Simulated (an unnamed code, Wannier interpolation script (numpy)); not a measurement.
# NiPt: Hall response at cheaper and tighter settings

Aim: repeat the whole chain for NiPt with tighter settings, and see what each step buys.

Main program and level: unnamed code; PBE, plane waves, spinors with spin–orbit coupling; Wannier interpolation.

## Step 1: Starting point

It takes space group P4/mmm (No. 123, tetragonal). Conventional cell: a = 2.710 Å, b = 2.710 Å, c = 3.578 Å, α = 90.00°, β = 90.00°, γ = 90.00°. Nearest to Ni lie 8 Pt at 2.62 Å and 4 Ni at 2.71 Å. Nearest to Pt lie 8 Ni at 2.62 Å and 4 Pt at 2.71 Å. Farther neighbours are not listed.

Structure file:

```cif
data_structure
_symmetry_space_group_name_H-M 'P 1'
_symmetry_Int_Tables_number 1
_cell_length_a 2.7099
_cell_length_b 2.7099
_cell_length_c 3.5783
_cell_angle_alpha 90.000
_cell_angle_beta 90.000
_cell_angle_gamma 90.000
_cell_volume 26.28
loop_
_atom_site_label
_atom_site_type_symbol
_atom_site_fract_x
_atom_site_fract_y
_atom_site_fract_z
_atom_site_occupancy
Ni1 Ni 0.50000 0.50000 0.50000 1
Pt2 Pt 0.00000 0.00000 0.00000 1
```

The cell is taken from the Materials Project. The cell comes from a database of computed structures and need not be a phase that has been made.

## Step 2: Self-consistent run, the unnamed code

Without spin–orbit coupling the anomalous Hall conductivity of a collinear magnet vanishes, so the run uses two-component states. It also sets the energy scale for the windows of the Wannier step. With the coupling on, the direction of the moments lowers the symmetry and decides which components may be finite. A path through the zone is solved too, as a test for the model.

Starting order: parallel moments, majority spin along (0.00, 0.00, 1.00).

input.yaml reads:

```yaml
crystal:
  lattice:
    - [2.7099397941, 0.0, 0.0]
    - [0.0, 2.7099397941, 0.0]
    - [0.0, 0.0, 3.57832]
  atoms:
    - { symbol: Ni, position: [0.5, 0.5, 0.5], spin: 1.0, spin_axis: [0.0, 0.0, 1.0] }
    - { symbol: Pt, position: [0.0, 0.0, 0.0] }
kpoints:
  mp_grid: { grid: [6, 6, 5] }
  band_path:
    path:
      - [0.0, 0.0, 0.0]
      - [0.0, 0.5, 0.0]
      - [0.5, 0.5, 0.0]
      - [0.0, 0.0, 0.0]
      - [0.0, 0.0, 0.5]
      - [0.0, 0.5, 0.5]
    npoints: 15
scf:
  occupations: { method: fermi_dirac, width: 0.05 }
  n_extra_bands: 18
  max_iter: 120
hamiltonian:
  xc: pbe
  pseudopotentials: { kind: nc_fr }
magnetization:
  noncollinear: true
  spin_orbit: true
basis:
  ecutwfc: 930.0
output:
  write_bands: true
  eigenvalues: true
checkpoint:
  write: ck
```

Command:

```console
dft run input.yaml --threads 2 --pin off --max-ram 5120MiB --backend cpu --events-out ev --progress --plain --runs-dir out
```

Numbers of over 12 decimals in the logs are rounded to 6 here.

Output:

```text
Warning: basis.ecutwfc = 930 eV is below the records' recommended 1333.357926 eV, and the density's cutoff is lower with it unless basis.ecutrho_ratio is high enough to keep the records' density cutoff: compare with a run at a higher cutoff
scf.n_extra_bands = 18 over 36 filled bands (N_el = 36.0): the run solves 54 bands
Engine: dft, aarch64-unknown-linux-gnu
Pseudopotentials: kind: nc_fr
[...]
k-point 0: bands = [... 32 lower, 20.9419, 20.9892, 21.1065, 21.5979, 21.6655, 22.0095, 24.0680, 24.0680, ... 14 higher]
  k-point 1: bands = [... 32 lower, 20.5470, 20.7437, 20.7832, 21.0588, 21.4139, 21.5444, 22.1143, 22.1311, ... 14 higher]
  k-point 2: bands = [... 32 lower, 19.8706, 19.9208, 20.0910, 20.3822, 20.3898, 20.5394, 20.7889, 20.9797, ... 14 higher]
  k-point 29: bands = [... 32 lower, 20.5655, 21.1519, 21.9545, 22.1591, 26.6985, 26.9017, 28.0031, 28.1643, ... 14 higher]
[key lines of the parts left out:]
SCF converged after 18 iterations
Magnetization: |M| = 0.8663 μB,  M = (+0.0000, -0.0000, +0.8663) μB
Free energy (F): -8123.888104 eV
Fermi energy:    21.188654 eV
```

Wall time 62 s (2 threads of Arm Neoverse V1, shared host); peak memory 0.54 GiB.

Numbers from this step:

```
Fermi energy  : 21.19 eV
magnetization : 0.8663 μB
```

The run ends ferromagnetic, in the typed pattern.

The cutoff lies under the one recommended for these potentials, to save time; total energies need not be converged at it.

## Step 3: Overlaps and projections

Hall sums need up to millions of k-points, far too many to solve directly. Wannier functions carry the Hamiltonian from a coarse mesh to any point. States in the frozen window are kept exactly on the mesh, and the wide outer window gives the s and p orbitals states to project on.

Trial orbitals: Ni 4s, Ni 4p, Ni 3d, Pt 6s, Pt 6p and Pt 5d (36 spinor functions). The windows are counted from the Fermi energy of the run before: outer to 44.7 eV above it, frozen to 2.0 eV.

input.yaml, the sections that differ from step 2:

```yaml
kpoints:
  mp_grid: { grid: [6, 6, 5] }
checkpoint:
  read: ck
  post_process_only: true
output:
  wannier:
    kmesh: [4, 4, 3]
    projections:
      - { species: Ni, l: s, shell: 4 }
      - { species: Ni, l: p, shell: 4 }
      - { species: Ni, l: d, shell: 3 }
      - { species: Pt, l: s, shell: 6 }
      - { species: Pt, l: p, shell: 6 }
      - { species: Pt, l: d, shell: 5 }
    seedname: w
    disentanglement:
      window: [11.32, 65.87]
      frozen_window: [11.32, 23.19]
      conv_tol: 1.0e-07
      mix: 1.0
    minimise: true
    conv_tol: 1.0e-05
    max_iter: 1500
    write_tb: true
    ahc: { kmesh: [16, 16, 12], sigma_tolerance_s_per_cm: 50.0 }
# crystal, scf, hamiltonian, magnetization, basis: as in step 2
```

Output:

```text
[...]
Ni: the file doesn't list 4p, so it is added from the neutral free atom
Pt: the file doesn't list 6p, so it is added from the neutral free atom
[...]
Crystal: 2 atoms, lattice volume = 26.278 Å³
Basis set: ecut = 930 eV, 1673 PW (Γ)
Bands: 54, of which v1, the nominal top of the filled ones, is band 36 counted from 1 (35 counted from 0)
Symmetry: 8 space group operations + 8 with time reversal
[...]
WARN: <dir> 420 periodic images of 396 elements of H(R) lie 4.88e-4 to 1.95e-3 Å beyond their element's nearest image, near the 9.77e-4 Å window within which an element is shared among its images; whether they share it moves the interpolated H(k) by 1.3e-1 eV (Frobenius norm, root mean square over the Brillouin zone); at the model's own mesh points H(k) does not change
[key lines of the parts left out:]
Magnetization: |M| = 0.8663 μB,  M = (+0.0000, +0.0000, +0.8663) μB
Free energy (F): -8123.888104 eV
Fermi energy:    21.188654 eV
```

Run time: 2.1 min. Hardware: 2 threads; peak memory 0.48 GiB.

Numbers from this step:

```yaml
gauge_invariant_spread: 22.65 Å²
total_spread: 28.41 Å²
line_searches_of_the_spread: 47
subspace_iterations: 67
mean_miss_of_frozen_states_between_mesh_points: 0.01045 eV
```

The run warns that some states missed the solver's threshold; the test on the path below shows whether that reached the model.

## Step 4: Interpolation on dense meshes

The Berry curvature peaks sharply where spin–orbit coupling splits states near the Fermi energy, so the sum is repeated on finer meshes, and a temperature smooths the occupation step.

A script picks the subspace from the projections, lowers the spread by a short descent, and takes spin and orbital operators from the orthonormalised projections. Pairs of states closer than 0.02 eV are damped in the spin and orbital sums (the key broadening serves the optics alone). Meshes are rounded to multiples of the Wannier mesh, and the results are averaged over the point group, which imposes its zeros and equalities. The tops of the windows are set anew from the energies on the Wannier mesh. The key l_leaves_out drops the listed p shells from the orbital operator. Vectors are given as (σ_yz, σ_zx, σ_xy). The axis is that of the majority spin, which the programs print as a positive magnetization (up less down electrons); the magnetic moment of electrons points against their spin, so papers that count along it give the other sign.

berry.in reads:

```
seed = w
model = projections
fermi_energy = 21.18865
temperature = 300
threads = 2
electrons = 20
moments = 0.000 -0.000 0.600  -0.000 -0.000 0.248
meshes = 16 16 12  32 32 24  48 48 36
reduce_mesh = true
outer_window = 11.32 62.29
frozen_window = 11.32 23.19
subspace_iterations = 15
spread_steps = 150
start = atomic
l_leaves_out = 2 5  # p shells of the metals
broadening = 0.05
plane = -0.0 -0.5 -0.5  0 1 0  0 0 1
plane_points = 61
node_window = 0.2
node_mesh = 14
tight_binding_limit = true
bands_file = bands.tsv
path = 0 0 0  0 0.5 0  0.5 0.5 0  0 0 0  0 0 0.5  0 0.5 0.5
check_window = 1.5
```

Command:

```console
python berry.py berry.in
```

Output:

```text
Wannier interpolation of Berry-phase quantities

 bands 84, functions 36, k-points 48 (4 4 3), neighbours 6
 states in the outer window: 58 to 67; frozen: 20 to 24
 subspace: Omega_I = 23.6612 A^2 after 15 iterations; least singular value of the projections 6.58e-02; spread descent 150 steps; share on the trial orbitals 0.9901
 total spread 30.0121 A^2
   n      centre (A)                     spread (A^2)
   1    1.9445    1.2962    1.7859     0.8530
   2    1.3574    1.9538    1.7873     0.8654
   3    1.3570    1.3467    1.2314     0.8811
   4    1.3585    1.3551    1.2273     0.8860
   5    0.7645    1.3611    1.7856     0.8501
   6    0.7519    1.3560    1.7870     0.8686
[...]
sums are averaged over 16 operations of the point group (8 with time reversal)
 Fermi level of the model for 20 electrons at 300 K: 21.1865 eV (-2 meV from the typed one)

 bands on the path within 1.5 eV of the Fermi level: miss against the run's own, r.m.s. 28.6 meV, largest 277 meV (1413 levels)
 model ready after 22 s

 anomalous Hall conductivity at the Fermi level (S/cm)
   mesh            T = 0: yz          zx          xy    |  T: yz          zx          xy       seconds   points summed
   16   16   12          0.0         0.0      1266.9  |         0.0         0.0      1105.3       8.5      3072
   32   32   24          0.0         0.0      1085.1  |         0.0         0.0      1001.8       7.8      3600
   48   48   36          0.0         0.0      1218.8  |         0.0         0.0       999.2      25.1      9408
 mesh 16 16 12: spin Hall z:xy x:yz y:zx    1906.2    2167.9    1976.6; orbital    1297.5     805.2     780.8; Nernst   0.000   0.000  -3.186
 mesh 32 32 24: spin Hall z:xy x:yz y:zx    1879.3    2044.0    2166.0; orbital    1329.2     932.7     797.0; Nernst   0.000   0.000  -1.840
 mesh 48 48 36: spin Hall z:xy x:yz y:zx    1806.1    2189.7    2088.1; orbital    1387.1     919.9     798.3; Nernst   0.000   0.000   0.726
 without the off-diagonal position elements, mesh 32 32 24, at T:         0.0         0.0      1040.1
 largest part removed by the averaging on the shifted mesh 16 16 12 (noise of model and mesh): ahc 67, shc 151, ohc 193

 at the Fermi level, T = 300 K: states below 19.997, density of states 3.116 /eV a cell
 anomalous Nernst conductivity yz zx xy (A/(m K)):     0.000     0.000     0.726
 plasma energies xx yy zz (eV):    5.743    5.743    5.113
 spin moment of the model (muB):    0.000    0.000    0.911
 orbital moment about the atoms (muB):   0.0000   0.0000   0.0902
 spin Hall conductivity ((hbar/e) S/cm); rows current, columns field
   x         0.0        0.0        0.0
             0.0        0.0     2189.7
             0.0    -2088.1        0.0
   y         0.0        0.0    -2189.7
             0.0        0.0        0.0
          2088.1        0.0        0.0
   z         0.0     1806.1        0.0
         -1806.1        0.0        0.0
             0.0        0.0        0.0
 orbital (atom-centred) Hall conductivity ((hbar/e) S/cm); rows current, columns field
   x         0.0        0.0        0.0
             0.0        0.0      919.9
             0.0     -798.3        0.0
   y         0.0        0.0     -919.9
             0.0        0.0        0.0
           798.3        0.0        0.0
   z         0.0     1387.1        0.0
         -1387.1        0.0        0.0
             0.0        0.0        0.0
[...]
curvature map on 61 x 61 points: largest |Omega| x y z (A^2)       87.1     1059.1      681.0

 touching points of neighbouring bands within 0.2 eV: 40 found (12 s; the search isn't exhaustive)
    k (fractional)              lower band  E-EF (eV)  Chern number
   0.3344  -0.0475   0.0041       21      -0.100 line or unresolved
  -0.0494   0.3348  -0.0017       21      -0.096 line or unresolved
  -0.4985  -0.4990   0.0160       14      -0.085 line or unresolved
   0.0269  -0.3301  -0.0008       21      -0.120 line or unresolved
  -0.4990  -0.4979   0.0926       16       0.027 line or unresolved
   0.0185   0.2561   0.4464       21      -0.002       -1
   0.2363   0.0185   0.4410       21      -0.068 line or unresolved
   0.4943  -0.0010   0.4299       18      -0.108       -1
   0.0000  -0.4953   0.4304       18      -0.108 line or unresolved
  -0.0629   0.0812   0.0001       19      -0.178 line or unresolved
   0.3879   0.3550  -0.0004       20       0.112 line or unresolved
  -0.3236  -0.3635   0.0005       19      -0.131 line or unresolved
  -0.4998   0.0064  -0.4347       18      -0.104       -1
   0.0016  -0.4935  -0.4288       18      -0.109 line or unresolved
  -0.5000   0.0000   0.3047       20       0.186       -1
   0.0000  -0.4999   0.3047       20       0.186       -1
   0.3430  -0.3455   0.1007       19      -0.123       +1
  -0.3461   0.3444   0.0991       19      -0.118       +1
  -0.0631  -0.3386   0.0033       21      -0.077 line or unresolved
   0.3419   0.3394   0.1057       19      -0.146       +1
   0.3085   0.3744  -0.0005       19      -0.123 line or unresolved
   0.3598   0.3268   0.0006       19      -0.133 line or unresolved
   0.3404   0.3426  -0.1043       19      -0.141       -1
  -0.0807  -0.1159   0.4999       23      -0.003 line or unresolved
   0.3278  -0.0038   0.0010       21      -0.130 line or unresolved
   0.1170  -0.0887   0.4999       23       0.048 line or unresolved
  -0.1125  -0.0861   0.4999       23       0.010 line or unresolved
  -0.0005   0.0005  -0.2745       22       0.064 line or unresolved
  -0.1641   0.0539  -0.4999       23       0.077 line or unresolved
  -0.0191   0.3288  -0.0002       21      -0.124 line or unresolved
  -0.0843   0.1401   0.4998       23       0.143 line or unresolved
   0.0912  -0.1092   0.4998       23       0.021 line or unresolved
  -0.0035   0.3276   0.0006       21      -0.129 line or unresolved
  -0.4999   0.0002  -0.4637       19      -0.072       +1
   0.0001  -0.4997  -0.4632       19      -0.072       +1
   0.0000  -0.4999  -0.3047       20       0.186       +1
   0.3281   0.0121   0.0002       21      -0.128 line or unresolved
  -0.5000   0.0000  -0.3047       20       0.186       +1
  -0.0003   0.0004  -0.2694       21       0.084       +2
   0.3136  -0.4339   0.0000       18      -0.068 line or unresolved

 done after 86 s
```

Run time: 86 s. Hardware: 2 threads; peak memory 0.29 GiB.

The model follows the run's bands within 1.5 eV of the Fermi energy to 29 meV r.m.s. and 277 meV at worst, inside the 50 and 400 meV that were set as limits.

On the meshes from coarse to fine the Hall conductivity along the spin axis at 300 K reads 1105, 1002 and 999 S/cm. The last step changes it by under 1 %.

On the meshes from coarse to fine the spin Hall component z:xy at 300 K reads 1906, 1879 and 1806 (hbar/e) S/cm. The last step changes it by about 4 %.

T = 300 K, mesh [48, 48, 36]. Table of anomalous Hall conductivity, xy by shift of the Fermi energy, zero at the neutral filling:

```csv
shift of the Fermi energy (eV),"anomalous Hall conductivity, xy (S/cm)"
-1.50,143
-1.40,426
-1.30,313
-1.20,-457
-1.10,-927
-1.00,-197
-0.90,-664
-0.80,-2096
-0.65,-2969
-0.55,-2349
-0.45,-1189
-0.35,-1250
-0.25,-417
-0.15,380
-0.05,997
0.00,999
0.05,898
0.15,1186
0.25,1549
0.35,1267
0.45,1183
0.55,801
0.65,442
0.80,235
0.90,170
1.00,88.4
1.10,111
1.20,133
1.30,120
1.40,117
1.50,122
```

T = 300 K, mesh [48, 48, 36]. The spin Hall conductivity, z:xy by shift of the Fermi energy, zero at the neutral filling:

```csv
shift of the Fermi energy (eV),"spin Hall conductivity, z:xy ((hbar/e) S/cm)"
-1.50,-378
-1.35,-143
-1.20,172
-1.05,-186
-0.95,25.9
-0.80,668
-0.65,1264
-0.50,1435
-0.35,1654
-0.20,1780
-0.05,1821
0.00,1806
0.05,1710
0.20,1473
0.35,1083
0.50,868
0.65,704
0.80,557
0.95,453
1.05,400
1.20,355
1.35,265
1.50,155
```

## Step 5: The state with spin–orbit coupling, the unnamed code

The chain is run anew with the cutoff, the self-consistent mesh, the Wannier mesh and the top of the frozen window raised together, so their effects aren't told apart.

Starting order: parallel moments, majority spin along (0.00, 0.00, 1.00).

input.yaml, the sections that differ from step 3:

```yaml
kpoints:
  mp_grid: { grid: [8, 8, 6] }
  band_path:
    path:
      - [0.0, 0.0, 0.0]
      - [0.0, 0.5, 0.0]
      - [0.5, 0.5, 0.0]
      - [0.0, 0.0, 0.0]
      - [0.0, 0.0, 0.5]
      - [0.0, 0.5, 0.5]
    npoints: 15
basis:
  ecutwfc: 1070.0
output:
  write_bands: true
  eigenvalues: true
checkpoint:
  write: ck
# crystal, scf, hamiltonian, magnetization: as in step 3
```

Command:

```console
dft run input.yaml --threads 2 --pin off --max-ram 5120MiB --backend cpu --events-out ev --progress --plain --runs-dir out
```

Output:

```text
[...]
Crystal: 2 atoms, lattice volume = 26.278 Å³
Basis set: ecut = 1070 eV, 2059 PW (Γ)
Bands: 54, of which v1, the nominal top of the filled ones, is band 36 counted from 1 (35 counted from 0)
Symmetry: 8 space group operations + 8 with time reversal
[...]
k-points: 60 of 384 (time reversal used)
[...]
k-point 0: bands = [... 32 lower, 20.9074, 20.9368, 21.0724, 21.6117, 21.6551, 22.0237, 24.0609, 24.0616, ... 14 higher]
  k-point 1: bands = [... 32 lower, 20.6395, 20.8057, 20.8178, 21.2413, 21.4870, 21.6947, 22.5776, 22.6033, ... 14 higher]
  k-point 2: bands = [... 32 lower, 20.0422, 20.1559, 20.4774, 20.4785, 20.5312, 20.7434, 21.0216, 21.1539, ... 14 higher]
  k-point 59: bands = [... 32 lower, 20.4120, 21.1737, 21.9307, 22.1967, 27.2290, 27.4522, 28.3763, 28.5252, ... 14 higher]
[key lines of the parts left out:]
SCF converged after 18 iterations
Magnetization: |M| = 1.0376 μB,  M = (-0.0000, +0.0000, +1.0376) μB
Free energy (F): -8124.935808 eV
Fermi energy:    21.197845 eV
```

Run time: 99 s. Hardware: 2 threads; peak memory 0.69 GiB; 3.3 min of CPU time.

Numbers from this step:

* Fermi energy: 21.20 eV
* magnetization: 1.038 μB

The run ends ferromagnetic, in the typed pattern.

Against the run before, the free energy moves by -524 meV an atom.

## Step 6: The Wannier set

The Wannier step is made anew for this run.

Trial orbitals: Ni 4s, Ni 4p, Ni 3d, Pt 6s, Pt 6p and Pt 5d (36 spinor functions). The windows are counted from the Fermi energy of the run before: outer to 44.7 eV above it, frozen to 3.0 eV.

input.yaml, the sections that differ from step 5:

```yaml
kpoints:
  mp_grid: { grid: [8, 8, 6] }
checkpoint:
  read: ck
  post_process_only: true
output:
  wannier:
    kmesh: [5, 5, 4]
    projections:
      - { species: Ni, l: s, shell: 4 }
      - { species: Ni, l: p, shell: 4 }
      - { species: Ni, l: d, shell: 3 }
      - { species: Pt, l: s, shell: 6 }
      - { species: Pt, l: p, shell: 6 }
      - { species: Pt, l: d, shell: 5 }
    seedname: w
    disentanglement:
      window: [11.32, 65.88]
      frozen_window: [11.32, 24.2]
      conv_tol: 1.0e-07
      mix: 1.0
    minimise: true
    conv_tol: 1.0e-05
    max_iter: 1500
    write_tb: true
    ahc: { kmesh: [20, 20, 16], sigma_tolerance_s_per_cm: 50.0 }
# crystal, scf, hamiltonian, magnetization, basis: as in step 5
```

Output:

```text
[...]
Ni: the file doesn't list 4p, so it is added from the neutral free atom
Pt: the file doesn't list 6p, so it is added from the neutral free atom
[...]
Crystal: 2 atoms, lattice volume = 26.278 Å³
Basis set: ecut = 1070 eV, 2059 PW (Γ)
Bands: 54, of which v1, the nominal top of the filled ones, is band 36 counted from 1 (35 counted from 0)
Symmetry: 8 space group operations + 8 with time reversal
[...]
k-point 0: bands = [... 32 lower, 20.9074, 20.9368, 21.0724, 21.6117, 21.6551, 22.0237, 24.0609, 24.0616, ... 14 higher]
  k-point 1: bands = [... 32 lower, 20.6395, 20.8057, 20.8178, 21.2413, 21.4870, 21.6947, 22.5776, 22.6033, ... 14 higher]
  k-point 2: bands = [... 32 lower, 20.0422, 20.1559, 20.4774, 20.4785, 20.5312, 20.7434, 21.0216, 21.1539, ... 14 higher]
  k-point 59: bands = [... 32 lower, 20.4120, 21.1737, 21.9307, 22.1967, 27.2290, 27.4522, 28.3763, 28.5252, ... 14 higher]
[...]
[key lines of the parts left out:]
Magnetization: |M| = 1.0376 μB,  M = (-0.0000, +0.0000, +1.0376) μB
Free energy (F): -8124.935808 eV
Fermi energy:    21.197845 eV
```

Wall time 4.4 min (2 threads); peak memory 1.3 GiB.

Numbers from this step:

```
gauge-invariant spread                         : 23.61 Å²
total spread                                   : 29.54 Å²
line searches of the spread                    : 35
subspace iterations                            : 98
mean miss of frozen states between mesh points : 0.005763 eV
```

The run warns that some states missed the solver's threshold; the test on the path below shows whether that reached the model.

[end of part 1 of 3]

[Logs and program files are shortened in this print: banners, set-up blocks, solver, clock and traceback lines can be left out without a mark of their own.]

[Logs are printed without paths, hosts, clocks, repeated set-up lines and the standing remarks that a program may print on its own settings, such as how far it seeks lower states.]

[Hosts, paths, dates, database ids (printed as entryN), source tags and the programs' standing remarks are cut or masked in the printed files.]

[Where a cell is said to come from a database of computed structures, the database is the Materials Project.]

[Lattice constants of own cells that a recipe calls measured were typed without a cited source.]
